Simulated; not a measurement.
# Charge trapping in a frame of liquid Al2O3 from 3000 K (175 atoms)

Does an extra electron or hole in a frame of liquid Al2O3 from 3000 K (175 atoms) stay spread out, or do the atoms trap it?

Method: Kohn-Sham DFT, PBEsol, PAW (set soft_2), plane waves.

## Step 1: Set-up

The cell holds 175 atoms: 70 Al and 105 O. Cell: a = 12.870 Å, b = 12.870 Å, c = 12.870 Å, α = 90.0°, β = 90.0°, γ = 90.0°. 175 atoms (70 Al, 105 O) placed at random at 2.78 g/cm³, melted at 4500 K for 20 ps at fixed volume with the Morse and Coulomb pair potential with partial charges (Pedone, Malavasi, Menziani, Cormack and Segre, J. Phys. Chem. B 110, 11780 (2006)). Snapshot at the end of a hold of 20 ps at 3000 K and fixed volume. The starting density is a measured one.

Limits known from the start: The network of bonds at the start is that of the classical potential that made the cell, and needn't be the one that DFT or experiment would give. Sampling is at Γ alone, for a cell whose shortest periodic width is 13 Å. The liquid is relaxed first, so the results are those of a frozen frame at zero temperature.

## Step 2: Single point at the start

A single point comes first, to see the forces before anything moves.

Contents of input.yaml:

```yaml
crystal:
  lattice:
    - [12.8697, 0.0, 0.0]
    - [0.0, 12.8697, 0.0]
    - [0.0, 0.0, 12.8697]
  atoms:
    - { symbol: Al, position: [0.89715, 0.00659, 0.15402] }
    - { symbol: Al, position: [0.05226, 0.05136, 0.93965] }
    - { symbol: Al, position: [0.81807, 0.94595, 0.97491] }
    - { symbol: Al, position: [0.68714, 0.13259, 0.1316] }
    - { symbol: Al, position: [0.57735, 0.60449, 0.13052] }
    - { symbol: Al, position: [0.14237, 0.64315, 0.46493] }
    - { symbol: Al, position: [0.8348, 0.96097, 0.41284] }
    - { symbol: Al, position: [0.73962, 0.33526, 0.30479] }
    - { symbol: Al, position: [0.44132, 0.55706, 0.65066] }
    - { symbol: Al, position: [0.71729, 0.48053, 0.94408] }
    - { symbol: Al, position: [0.34481, 0.37449, 0.04256] }
    - { symbol: Al, position: [0.02786, 0.80972, 0.03624] }
    - { symbol: Al, position: [0.07902, 0.91236, 0.72649] }
    - { symbol: Al, position: [0.96685, 0.51944, 0.55704] }
    - { symbol: Al, position: [0.98527, 0.7692, 0.51484] }
    - { symbol: Al, position: [0.3845, 0.59017, 0.42891] }
    - { symbol: Al, position: [0.74286, 0.59006, 0.33082] }
    - { symbol: Al, position: [0.07105, 0.91604, 0.37761] }
    - { symbol: Al, position: [0.56442, 0.3882, 0.48849] }
    - { symbol: Al, position: [0.7838, 0.81871, 0.72799] }
    - { symbol: Al, position: [0.81662, 0.25185, 0.58837] }
    - { symbol: Al, position: [0.03683, 0.10274, 0.53918] }
    - { symbol: Al, position: [0.58079, 0.73234, 0.73055] }
    - { symbol: Al, position: [0.26448, 0.27779, 0.83121] }
    - { symbol: Al, position: [0.43036, 0.14822, 0.46804] }
    - { symbol: Al, position: [0.30603, 0.90185, 0.29935] }
    - { symbol: Al, position: [0.53348, 0.99847, 0.7251] }
    - { symbol: Al, position: [0.71299, 0.6518, 0.83035] }
    - { symbol: Al, position: [0.20885, 0.72266, 0.59322] }
    - { symbol: Al, position: [0.84446, 0.24651, 0.78459] }
    - { symbol: Al, position: [0.59148, 0.98227, 0.4631] }
    - { symbol: Al, position: [0.67213, 0.11074, 0.92619] }
    [... 137 atom lines left out ...]
    - { symbol: O, position: [0.97424, 0.92975, 0.96107] }
    - { symbol: O, position: [0.20327, 0.9589, 0.68538] }
    - { symbol: O, position: [0.63362, 0.05577, 0.64096] }
    - { symbol: O, position: [0.83477, 0.49418, 0.60839] }
    - { symbol: O, position: [0.5486, 0.35247, 0.79793] }
    - { symbol: O, position: [0.51033, 0.05331, 0.41766] }
kpoints:
  mp_grid: { grid: [1, 1, 1] }
hamiltonian:
  xc: pbesol
scf:
  occupations: { method: fermi_dirac, width: 0.259 }
output:
  forces: true
```

The run is started by

```bash
$ dft run input.yaml --threads 4 --pin off --max-ram 8192MiB --backend cpu --events-out ev --progress --plain --runs-dir out
```

Numbers of over 12 decimals in the logs are rounded to 6 here.

What it wrote:

```text
band count auto-derived: 633 (N_el = 840.0; filled up to band 420; 595 by the electrons, moments and atoms)
Engine: dft, x86_64-unknown-linux-gnu
Pseudopotentials: kind: paw
Pseudopotential: Al, paw, valence charge 3, recommended cutoff 420 eV (normal), Al.paw
Pseudopotential: O, paw, valence charge 6, recommended cutoff 420 eV (normal), O.paw
[... 3 lines on functional and potentials left out ...]
Crystal: 175 atoms, lattice volume = 2131.598 Å³
Basis set: ecut = 420 eV, 41851 PW (Γ), exchange–correlation on 180×180×180 points (8 copies of the dense FFT grid, shifted against one another)
Bands: 633, of which v1, the nominal top of the filled ones, is band 420 counted from 1 (419 counted from 0)
Symmetry: 1 space group operations
Space group: P1 (ITA 1), of the structure as read, at distance tolerance 1.3e-4 Å
k-points: 1
[... 7 lines on functional and potentials left out ...]
Initial density: superposition of atomic densities (neutral atoms: chi_scale 0, normalization atom), corrected by the library's trained network
Initial wavefunctions: pseudopotential atomic-orbital guess
Functional: x = pbesol(κ = 0.804, μ = 0.123457), c = pbesol(β = 0.046)
SCF iter   1: F=—  HF=-95730.635337 eV  |F-HF|=—  |Δ(HF+E_count)|=         —  Δρ=1.34e-2  dr2=3.40e0  ethr=1.77e-3  ⟨swp⟩=5.0  Hψ=2734  notcnv=0  defer=64
preconditioner: auto → LDOS  [insulator: Δε(μ)=0.954 eV  Ē_g=14.696 eV  σ=0.259 eV  W_gap=0.65  n_scr=460 (ndim 8)  ℏωp=23.3 eV  f_vac=0.065  D(μ)=4.32/eV (n_scr^D=6)  ε∞_Penn≈3.5  β→1.0]
SCF iter   2: F=—  HF=-95732.192766 eV  |F-HF|=—  |Δ(HF+E_count)|=    1.56e0  Δρ=2.28e-2  dr2=8.74e0  ethr=4.04e-4  ⟨swp⟩=2.0  Hψ=1280  notcnv=0  defer=81  recentre
SCF iter   3: F=—  HF=-95729.751138 eV  |F-HF|=—  |Δ(HF+E_count)|=    2.44e0  Δρ=2.16e-3  dr2=8.93e-2  ethr=4.04e-4  ⟨swp⟩=2.0  Hψ=1104  notcnv=0  defer=81
SCF iter   4: F=—  HF=-95729.737211 eV  |F-HF|=—  |Δ(HF+E_count)|=   1.39e-2  Δρ=8.43e-4  dr2=1.40e-2  ethr=1.06e-5  ⟨swp⟩=2.0  Hψ=904  notcnv=0  defer=81
SCF iter   5: F=—  HF=-95729.736410 eV  |F-HF|=—  |Δ(HF+E_count)|=   8.01e-4  Δρ=3.04e-4  dr2=2.16e-3  ethr=1.67e-6  ⟨swp⟩=2.0  Hψ=903  notcnv=0  defer=81
SCF iter   6: F=—  HF=-95729.736263 eV  |F-HF|=—  |Δ(HF+E_count)|=   1.47e-4  Δρ=1.05e-4  dr2=3.59e-4  ethr=2.57e-7  ⟨swp⟩=2.0  Hψ=1074  notcnv=0  defer=64
SCF iter   7: F=—  HF=-95729.736287 eV  |F-HF|=—  |Δ(HF+E_count)|=   2.40e-5  Δρ=5.60e-5  dr2=1.07e-4  ethr=4.28e-8  ⟨swp⟩=2.0  Hψ=888  notcnv=0  defer=64
SCF iter   8: F=—  HF=-95729.736332 eV  |F-HF|=—  |Δ(HF+E_count)|=   4.55e-5  Δρ=2.80e-5  dr2=2.08e-5  ethr=1.28e-8  ⟨swp⟩=2.0  Hψ=895  notcnv=0  defer=64
SCF iter   9: F=—  HF=-95729.736678 eV  |F-HF|=—  |Δ(HF+E_count)|=   3.45e-4  Δρ=1.30e-5  dr2=3.48e-6  ethr=2.47e-9  ⟨swp⟩=2.0  Hψ=978  notcnv=0  defer=64
SCF iter  10: F=—  HF=-95729.736678 eV  |F-HF|=—  |Δ(HF+E_count)|=   5.93e-7  Δρ=5.58e-6  dr2=5.22e-7  ethr=4.14e-10  ⟨swp⟩=2.0  Hψ=892  notcnv=0  defer=64
SCF iter  11: F=—  HF=-95729.736678 eV  |F-HF|=—  |Δ(HF+E_count)|=   1.78e-7  Δρ=2.77e-6  dr2=1.41e-7  ethr=1.19e-11  ⟨swp⟩=4.0  Hψ=1813  notcnv=0
SCF iter  12: F=-95729.736678 eV  HF=-95729.736678 eV  |F-HF|=2.72e-9  |Δ(HF+E_count)|=   2.11e-8  Δρ=9.15e-7  dr2=1.67e-8  ethr=1.19e-11  ⟨swp⟩=4.0  Hψ=1521  notcnv=0
SCF 1 converged in 12 iterations: F = -95729.736678 eV  dr2 = 1.67e-8
  greatest PAW one-centre occupation: 0.883 electrons in one spin orbital (limit 2), on the O atom at site 146 (counted from 0), in its partial waves of l = 0
SCF converged after 12 iterations
Free energy (F): -95729.736678 eV
Harris-Foulkes:  -95729.736678 eV  (|F-HF|=2.72e-9)
Internal energy: -95728.588173 eV  (E = F + TS)
E sigma→0 (E₀):  -95729.162426 eV
Entropy (-TS):   -1.148506 eV (-6.563 meV/atom)
Fermi energy:    5.532615 eV
--- Per-component energies (eV) ---
  E_band       = -2105.231147
  E_kinetic    = 20359.517602
  E_local      = -53264.475655  (includes V_loc(G=0)·N_el)
  E_nonlocal   = 5796.371650
  E_hartree    = 20513.920066
  E_xc         = -10476.181815
  E_vxc        = -11944.066335  (∫ρ·V_xc dr)
  E_paw        = -47900.450134  (= ΣΔE_a)
  E_vpaw       = -4080.682595  (= ΣTr[D̂ρ^β])
  E_aug_tail   = 0.262140  (compensation charges beyond the density's cutoff)
  E_ewald      = -30762.596989
  E_core_change = 5.044962  (= ΣΔE_core)
  E_smearing   = -1.148506  (= −TS)
  E_closure    = -0.000000  (closes the sum)
  Σ components = -95729.736678   (vs F -95729.736678, Δ=0.00e0)
--- Forces (eV/Å), atoms counted from 1 ---
  atom   1  Al     3.05506387     3.73570240    -3.21011016
  atom   2  Al    -1.61748291     0.22587333     7.15183880
  atom   3  Al     3.03731013     3.25766364    -3.68350535
  atom   4  Al     0.27737618    -0.47420154     1.22192756
  atom   5  Al    -2.60541209     2.04108556    -3.29411446
  atom   6  Al     0.66866607    -3.11742262    -3.75153275
  atom   7  Al     6.48031841     0.64149546    -2.73825297
  atom   8  Al    -4.04819063     5.68434004     0.66234013
  atom   9  Al     2.81855061     1.04973201    -0.46186161
  atom  10  Al    -5.85279105     0.61810696    -1.76976182
  atom  11  Al     2.74551838     1.51936066    -1.35926009
  atom  12  Al     0.45831513     0.73758248    -5.09596332
  atom  13  Al     6.51878858     2.89001787     0.02100194
  atom  14  Al     1.66864068    -1.31522220    -3.16043755
[...]
atom 174  O      6.72306947     1.23236293     8.27064077
  atom 175  O     -5.42163386     5.48188947    -2.42985226
  max |Σ_I F_I| component: 1.06e-4 eV/Å
```

Elapsed: 28 s, on 4 threads of Intel Xeon Platinum 8488C (Sapphire Rapids), shared host; peak memory 3.4 GiB; 1.8 min of CPU time.

Reading the cycles: dr2 is the Hartree energy of the density residual (eV), the measure of convergence; HF is the Harris–Foulkes estimate of the energy, which meets the free energy F at convergence.

The r.m.s. force at the start is 3.1 eV/Å.

## Step 3: Relaxation

With the cell held, the atoms are moved downhill towards a nearby minimum.

Contents of input.yaml:

```yaml
crystal:
  lattice:
    - [12.8697, 0.0, 0.0]
    - [0.0, 12.8697, 0.0]
    - [0.0, 0.0, 12.8697]
  atoms:
    [... the 175 atom lines of step 2 ...]
kpoints:
  mp_grid: { grid: [1, 1, 1] }
hamiltonian:
  xc: pbesol
scf:
  occupations: { method: fermi_dirac, width: 0.259 }
output:
  forces: true
relax:
  f_tol: 0.06
  max_steps: 150
```

What it wrote:

```text
[...]
Crystal: 175 atoms, lattice volume = 2131.598 Å³
Basis set: ecut = 420 eV, 41851 PW (Γ), exchange–correlation on 180×180×180 points (8 copies of the dense FFT grid, shifted against one another)
Bands: 633, of which v1, the nominal top of the filled ones, is band 420 counted from 1 (419 counted from 0)
Symmetry: 1 space group operations
[...]
k-points: 1
[...]
SCF iter   1: F=—  HF=-95730.635337 eV  |F-HF|=—  |Δ(HF+E_count)|=         —  Δρ=1.34e-2  dr2=3.40e0  ethr=1.77e-3  ⟨swp⟩=5.0  Hψ=2734  notcnv=0  defer=64
[...]
SCF iter   8: F=-95729.736669 eV  HF=-95729.736676 eV  |F-HF|=7.41e-6  |Δ(HF+E_count)|=   1.47e-5  Δρ=2.80e-5  dr2=2.07e-5  ethr=1.07e-8  ⟨swp⟩=2.0  Hψ=1930  notcnv=0
SCF 1 converged in 8 iterations: F = -95729.736669 eV  dr2 = 2.07e-5
[...]
relax step   1: F+E_penalty+E_count = -95729.73666857 eV  Δ(F+E_penalty+E_count) = +0.000e0 eV  max|allowed force component| = 1.449e1 eV/Å  Δτ_max = 0.0000 Å  (8 SCF iters, dr2 threshold 9.00e-5 eV, accepted)
[...]
relax step   2: F+E_penalty+E_count = -95768.23557645 eV  Δ(F+E_penalty+E_count) = -3.850e1 eV  max|allowed force component| = 6.273e0 eV/Å  Δτ_max = 0.1946 Å  (9 SCF iters, dr2 threshold 1.00e-4 eV, accepted)
[...]
relax step   3: F+E_penalty+E_count = -95792.16292014 eV  Δ(F+E_penalty+E_count) = -2.393e1 eV  max|allowed force component| = 2.233e0 eV/Å  Δτ_max = 0.1951 Å  (9 SCF iters, dr2 threshold 1.00e-4 eV, accepted)
relax step   4: F+E_penalty+E_count = -95801.30908649 eV  Δ(F+E_penalty+E_count) = -9.146e0 eV  max|allowed force component| = 1.451e0 eV/Å  Δτ_max = 0.1950 Å  (8 SCF iters, dr2 threshold 1.00e-4 eV, accepted)
relax step   5: F+E_penalty+E_count = -95806.62489813 eV  Δ(F+E_penalty+E_count) = -5.316e0 eV  max|allowed force component| = 1.653e0 eV/Å  Δτ_max = 0.1948 Å  (8 SCF iters, dr2 threshold 1.00e-4 eV, accepted)
relax step   6: F+E_penalty+E_count = -95810.38734108 eV  Δ(F+E_penalty+E_count) = -3.762e0 eV  max|allowed force component| = 1.230e0 eV/Å  Δτ_max = 0.1969 Å  (8 SCF iters, dr2 threshold 1.00e-4 eV, accepted)
relax step   7: F+E_penalty+E_count = -95813.15176522 eV  Δ(F+E_penalty+E_count) = -2.764e0 eV  max|allowed force component| = 7.915e-1 eV/Å  Δτ_max = 0.2000 Å  (7 SCF iters, dr2 threshold 1.00e-4 eV, accepted)
relax step   8: F+E_penalty+E_count = -95815.30213030 eV  Δ(F+E_penalty+E_count) = -2.150e0 eV  max|allowed force component| = 6.698e-1 eV/Å  Δτ_max = 0.2000 Å  (7 SCF iters, dr2 threshold 1.00e-4 eV, accepted)
relax step   9: F+E_penalty+E_count = -95817.27709440 eV  Δ(F+E_penalty+E_count) = -1.975e0 eV  max|allowed force component| = 9.039e-1 eV/Å  Δτ_max = 0.1924 Å  (8 SCF iters, dr2 threshold 1.00e-4 eV, accepted)
relax step  10: F+E_penalty+E_count = -95818.68674481 eV  Δ(F+E_penalty+E_count) = -1.410e0 eV  max|allowed force component| = 8.665e-1 eV/Å  Δτ_max = 0.2000 Å  (7 SCF iters, dr2 threshold 1.00e-4 eV, accepted)
relax step  11: F+E_penalty+E_count = -95820.03795570 eV  Δ(F+E_penalty+E_count) = -1.351e0 eV  max|allowed force component| = 4.731e-1 eV/Å  Δτ_max = 0.1942 Å  (6 SCF iters, dr2 threshold 1.00e-4 eV, accepted)
relax step  12: F+E_penalty+E_count = -95821.20818962 eV  Δ(F+E_penalty+E_count) = -1.170e0 eV  max|allowed force component| = 6.140e-1 eV/Å  Δτ_max = 0.2000 Å  (7 SCF iters, dr2 threshold 6.67e-5 eV, accepted)
relax step  13: F+E_penalty+E_count = -95822.15089151 eV  Δ(F+E_penalty+E_count) = -9.427e-1 eV  max|allowed force component| = 4.088e-1 eV/Å  Δτ_max = 0.2000 Å  (6 SCF iters, dr2 threshold 1.00e-4 eV, accepted)
relax step  14: F+E_penalty+E_count = -95822.69215103 eV  Δ(F+E_penalty+E_count) = -5.413e-1 eV  max|allowed force component| = 2.408e-1 eV/Å  Δτ_max = 0.2000 Å  (6 SCF iters, dr2 threshold 7.41e-5 eV, accepted)
relax step  15: F+E_penalty+E_count = -95823.02774236 eV  Δ(F+E_penalty+E_count) = -3.356e-1 eV  max|allowed force component| = 2.821e-1 eV/Å  Δτ_max = 0.1950 Å  (7 SCF iters, dr2 threshold 2.01e-5 eV, accepted)
relax step  16: F+E_penalty+E_count = -95823.27485494 eV  Δ(F+E_penalty+E_count) = -2.471e-1 eV  max|allowed force component| = 2.813e-1 eV/Å  Δτ_max = 0.2000 Å  (7 SCF iters, dr2 threshold 2.76e-5 eV, accepted)
relax step  17: F+E_penalty+E_count = -95823.50743006 eV  Δ(F+E_penalty+E_count) = -2.326e-1 eV  max|allowed force component| = 3.156e-1 eV/Å  Δτ_max = 0.1955 Å  (6 SCF iters, dr2 threshold 7.86e-5 eV, accepted)
relax step  18: F+E_penalty+E_count = -95823.71057571 eV  Δ(F+E_penalty+E_count) = -2.031e-1 eV  max|allowed force component| = 5.518e-1 eV/Å  Δτ_max = 0.1954 Å  (6 SCF iters, dr2 threshold 9.90e-5 eV, accepted)
relax step  19: F+E_penalty+E_count = -95824.00548604 eV  Δ(F+E_penalty+E_count) = -2.949e-1 eV  max|allowed force component| = 1.834e-1 eV/Å  Δτ_max = 0.2000 Å  (6 SCF iters, dr2 threshold 1.00e-4 eV, accepted)
relax step  20: F+E_penalty+E_count = -95824.12030268 eV  Δ(F+E_penalty+E_count) = -1.148e-1 eV  max|allowed force component| = 2.072e-1 eV/Å  Δτ_max = 0.2000 Å  (8 SCF iters, dr2 threshold 3.72e-6 eV, accepted)
[...]
relax step  24: F+E_penalty+E_count = -95825.28209159 eV  Δ(F+E_penalty+E_count) = -5.298e-1 eV  max|allowed force component| = 7.432e-1 eV/Å  Δτ_max = 0.1914 Å  (6 SCF iters, dr2 threshold 1.00e-4 eV, accepted)
[...]
relax step  29: F+E_penalty+E_count = -95828.04789924 eV  Δ(F+E_penalty+E_count) = -6.971e-2 eV  max|allowed force component| = 1.357e-1 eV/Å  Δτ_max = 0.2000 Å  (11 SCF iters, accepted)
relax step  30: F+E_penalty+E_count = -95828.07442529 eV  Δ(F+E_penalty+E_count) = -2.653e-2 eV  max|allowed force component| = 2.637e-1 eV/Å  Δτ_max = 0.0974 Å  (10 SCF iters, accepted)
[...]
relax step  36: F+E_penalty+E_count = -95828.57657323 eV  Δ(F+E_penalty+E_count) = +7.503e-2 eV  max|allowed force component| = 1.048e0 eV/Å  Δτ_max = 0.1997 Å  (7 SCF iters, dr2 threshold 1.90e-5 eV, rejected (line search))
relax step  37: F+E_penalty+E_count = -95828.73989304 eV  Δ(F+E_penalty+E_count) = -8.829e-2 eV  max|allowed force component| = 1.839e-1 eV/Å  Δτ_max = 0.0998 Å  (9 SCF iters, accepted)
relax step  38: F+E_penalty+E_count = -95828.79022150 eV  Δ(F+E_penalty+E_count) = -5.033e-2 eV  max|allowed force component| = 2.372e-1 eV/Å  Δτ_max = 0.0973 Å  (6 SCF iters, dr2 threshold 2.56e-5 eV, accepted)
relax step  39: F+E_penalty+E_count = -95828.88983676 eV  Δ(F+E_penalty+E_count) = -9.962e-2 eV  max|allowed force component| = 3.521e-1 eV/Å  Δτ_max = 0.1463 Å  (6 SCF iters, dr2 threshold 5.63e-5 eV, accepted)
relax step  40: F+E_penalty+E_count = -95829.04379968 eV  Δ(F+E_penalty+E_count) = -1.540e-1 eV  max|allowed force component| = 7.909e-1 eV/Å  Δτ_max = 0.1950 Å  (6 SCF iters, dr2 threshold 1.00e-4 eV, accepted)
relax step  41: F+E_penalty+E_count = -95829.49767397 eV  Δ(F+E_penalty+E_count) = -4.539e-1 eV  max|allowed force component| = 9.221e-1 eV/Å  Δτ_max = 0.2000 Å  (6 SCF iters, dr2 threshold 1.00e-4 eV, accepted)
relax step  42: F+E_penalty+E_count = -95830.09617842 eV  Δ(F+E_penalty+E_count) = -5.985e-1 eV  max|allowed force component| = 8.993e-1 eV/Å  Δτ_max = 0.2000 Å  (6 SCF iters, dr2 threshold 1.00e-4 eV, accepted)
relax step  43: F+E_penalty+E_count = -95830.51793835 eV  Δ(F+E_penalty+E_count) = -4.218e-1 eV  max|allowed force component| = 1.184e-1 eV/Å  Δτ_max = 0.2000 Å  (6 SCF iters, dr2 threshold 1.00e-4 eV, accepted)
relax step  44: F+E_penalty+E_count = -95830.67173516 eV  Δ(F+E_penalty+E_count) = -1.538e-1 eV  max|allowed force component| = 1.547e-1 eV/Å  Δτ_max = 0.2000 Å  (10 SCF iters, accepted)
relax step  45: F+E_penalty+E_count = -95830.66313397 eV  Δ(F+E_penalty+E_count) = +8.601e-3 eV  max|allowed force component| = 4.982e-1 eV/Å  Δτ_max = 0.1234 Å  (10 SCF iters, rejected (line search))
relax step  46: F+E_penalty+E_count = -95830.71606323 eV  Δ(F+E_penalty+E_count) = -4.433e-2 eV  max|allowed force component| = 1.598e-1 eV/Å  Δτ_max = 0.0600 Å  (9 SCF iters, accepted)
relax step  47: F+E_penalty+E_count = -95830.77376589 eV  Δ(F+E_penalty+E_count) = -5.770e-2 eV  max|allowed force component| = 1.094e-1 eV/Å  Δτ_max = 0.1000 Å  (6 SCF iters, dr2 threshold 2.55e-5 eV, accepted)
relax step  48: F+E_penalty+E_count = -95830.77278324 eV  Δ(F+E_penalty+E_count) = +9.826e-4 eV  max|allowed force component| = 6.568e-1 eV/Å  Δτ_max = 0.1442 Å  (7 SCF iters, dr2 threshold 5.61e-6 eV, rejected (line search))
relax step  49: F+E_penalty+E_count = -95830.80329177 eV  Δ(F+E_penalty+E_count) = -2.953e-2 eV  max|allowed force component| = 8.234e-2 eV/Å  Δτ_max = 0.0721 Å  (9 SCF iters, accepted)
relax step  50: F+E_penalty+E_count = -95830.82793870 eV  Δ(F+E_penalty+E_count) = -2.465e-2 eV  max|allowed force component| = 1.164e-1 eV/Å  Δτ_max = 0.0714 Å  (9 SCF iters, accepted)
relax step  51: F+E_penalty+E_count = -95830.86199989 eV  Δ(F+E_penalty+E_count) = -3.406e-2 eV  max|allowed force component| = 1.544e-1 eV/Å  Δτ_max = 0.1125 Å  (7 SCF iters, dr2 threshold 7.68e-6 eV, accepted)
relax step  52: F+E_penalty+E_count = -95830.84462950 eV  Δ(F+E_penalty+E_count) = +1.737e-2 eV  max|allowed force component| = 4.570e-1 eV/Å  Δτ_max = 0.1147 Å  (6 SCF iters, dr2 threshold 2.38e-5 eV, rejected (line search))
relax step  53: F+E_penalty+E_count = -95830.88014210 eV  Δ(F+E_penalty+E_count) = -1.814e-2 eV  max|allowed force component| = 7.219e-2 eV/Å  Δτ_max = 0.0574 Å  (9 SCF iters, accepted)
[...]
relax step  54: F+E_penalty+E_count = -95830.88811036 eV  Δ(F+E_penalty+E_count) = -7.968e-3 eV  max|allowed force component| = 5.657e-2 eV/Å  Δτ_max = 0.0844 Å  (9 SCF iters, accepted)
SCF converged after 9 iterations
Free energy (F): -95830.888110 eV
[...]
Internal energy: -95830.797985 eV  (E = F + TS)
E sigma→0 (E₀):  -95830.843048 eV
Entropy (-TS):   -0.090125 eV (-0.515 meV/atom)
Fermi energy:    5.833280 eV
[...]
--- Forces (eV/Å), atoms counted from 1 ---
  atom   1  Al    -0.01609991     0.01402206    -0.00019876
  atom   2  Al    -0.00062512    -0.00479930    -0.00829938
  atom   3  Al     0.00154495     0.00532011     0.00028891
  atom   4  Al     0.00040106    -0.00152605     0.00073981
  atom   5  Al     0.00127892    -0.00335501    -0.00267160
  atom   6  Al    -0.01213166    -0.00602732    -0.01526555
  atom   7  Al    -0.01495318     0.00017916     0.00837038
  atom   8  Al     0.00578218     0.00367947    -0.00790392
  atom   9  Al    -0.00569528    -0.00594715    -0.00519240
  atom  10  Al    -0.00356048    -0.00227088     0.00817197
  atom  11  Al    -0.01133466    -0.00249721     0.00009858
  atom  12  Al     0.01515146    -0.00474632    -0.00228773
  atom  13  Al     0.00350639    -0.01118567    -0.00646721
  atom  14  Al    -0.00129713    -0.00350271    -0.00067779
[...]
atom 174  O      0.00560780     0.00218491     0.00638871
  atom 175  O      0.00551151     0.00069578    -0.00118566
  max |Σ_I F_I| component: 1.39e-4 eV/Å
--- Relaxed structure (54 steps of the walk, 50 accepted, 0 SCFs on fresh bases) ---
  F+E_penalty+E_count = -95830.88811036 eV   max|allowed force component| = 5.657e-2 eV/Å
  atoms:
    - { symbol: Al, position: [0.897631, -0.00520156, 0.191345] }
    - { symbol: Al, position: [0.049874, -0.042966, 0.984782] }
    - { symbol: Al, position: [0.774838, 0.954195, 1.013436] }
    - { symbol: Al, position: [0.663411, 0.106120, 0.150147] }
[...]
- { symbol: O, position: [0.530094, 0.104810, 0.478123] }
```

Wall time 16 min (4 threads); peak memory 3.5 GiB; 61 min of CPU time.

The relaxation converged after 54 steps, 101 eV below its start, with a largest force component of 0.057 eV/Å.

[end of part 1 of 4]

[Logs are printed without paths, hosts, clocks, repeated set-up lines and the standing remarks that a program may print on its own settings, such as how far it seeks lower states.]

[Hosts, paths, dates, database ids (printed as entryN), source tags and the programs' standing remarks are cut or masked in the printed files.]
